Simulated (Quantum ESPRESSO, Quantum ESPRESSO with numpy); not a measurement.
## SrCl2: Seebeck coefficient, 300 K against p-type doping, fitted and tested on a withheld row

System: SrCl2, 1 Sr and 2 Cl in the cell, space group Fm-3m. Cell as run: a = 4.808, b = 4.808, c = 4.808 Å, angles 60.0, 60.0, 60.0°, 3 atoms. From the study “Band extrema and thermoelectric coefficients of SrCl2”.

Method: DFT LDA, scalar-relativistic, plane waves, GBRV ultrasoft pseudopotentials (Quantum ESPRESSO 7.5). Settings shared by all rows: cutoff 40 Ry. The order of the valleys is fragile: by their volume potentials in LDA the Γ valley drops below the X valley at a volume change of about +1.5 %, while the starting entry lies at +8.1 %, beyond that point. Semilocal functionals usually give gaps that are too small, and light masses that are too light along with them. Spin–orbit coupling is left out, which can shift and split bands of the heavier elements.

Mean of the diagonal.

Computed values, one withheld:

```tsv
p-type doping (cm⁻³)	Seebeck coefficient, 300 K (μV/K)
1.000e17	865.1
1.000e18	666.7
3.000e18	572.1
1.000e19	468.6
3.000e19	?
1.000e20	273.5
3.000e20	185.7
1.000e21	103.2
```

Fit the rows given and predict the Seebeck coefficient, 300 K at p-type doping = 3.000e19 cm⁻³.

**Law.** For a non-degenerate semiconductor the Seebeck coefficient moves by (k/e) ln 10 = 198 μV/K for each decade of carriers, a straight line in log10 n. Only rows with |S| over 200 μV/K (a picked bound, near the onset of degeneracy) and past any maximum of |S| are used. In symbols, S = c0 + c1 log10 n, with Seebeck coefficient, 300 K in μV/K.

**Fit.** Least squares on 5 rows: the means are 18.4954 for log10 n and 569.2 for the value; the sums about the means are Sxx = 5.00042 and Sxy = -986.517. So c1 = Sxy/Sxx = -197.287 and c0 = 569.2 − c1 × 18.4954 = 4218.1.

```tsv
p-type doping (cm⁻³)	log10 n	computed	fit	computed − fit
1.000e17	17	865.1	864.22	0.88
1.000e18	18	666.7	666.93	-0.23
3.000e18	18.477	572.1	572.83	-0.73
1.000e19	19	468.6	469.65	-1.05
1.000e20	20	273.5	272.36	1.14
```

The slope is -197 μV/K a decade, 99 % of the non-degenerate 198.

**Prediction.** At p-type doping = 3.000e19 cm⁻³, log10 n = 19.477, so the law predicts 375.54 μV/K. The computed value is 374.7 μV/K, 0.84 below the prediction (0.2 % of it). The row lies between fitted rows, so this is an interpolation. The miss is about equal to the rms residual of the fit, 0.87.

Wall times in the study that this comes from, which may hold more runs than are used here (Quantum ESPRESSO's pw.x, LDA, SrCl2, 3 atoms, cutoff 40 Ry), all on 4 MPI ranks of Arm Neoverse N1, shared host:

| run | k-mesh | dense mesh | runs | wall time |
| --- | --- | --- | --- | --- |
| SCF | 4×4×4 | – | 1 | 5.9 s |
| cell relaxation | 6×6×6 | – | 1 | 49 s |
| SCF | 6×6×6 | – | 1 | 11 s |
| states at fixed density | 14×14×14 | 14×14×14 | 1 | 34 s |
| bands at fixed density | – | – | 2 | 18 to 49 s each |

Each time is that of one step. Some steps read the files of earlier runs, which need not all be listed here.

[Launcher and loader lines and one remark on files are left out of these logs.]

[Logs are printed without paths, hosts, clocks, repeated set-up lines and the standing remarks that a program may print on its own settings, such as how far it seeks lower states.]

[Hosts, paths, dates, database ids (printed as entryN), source tags and the programs' standing remarks are cut or masked in the printed files.]
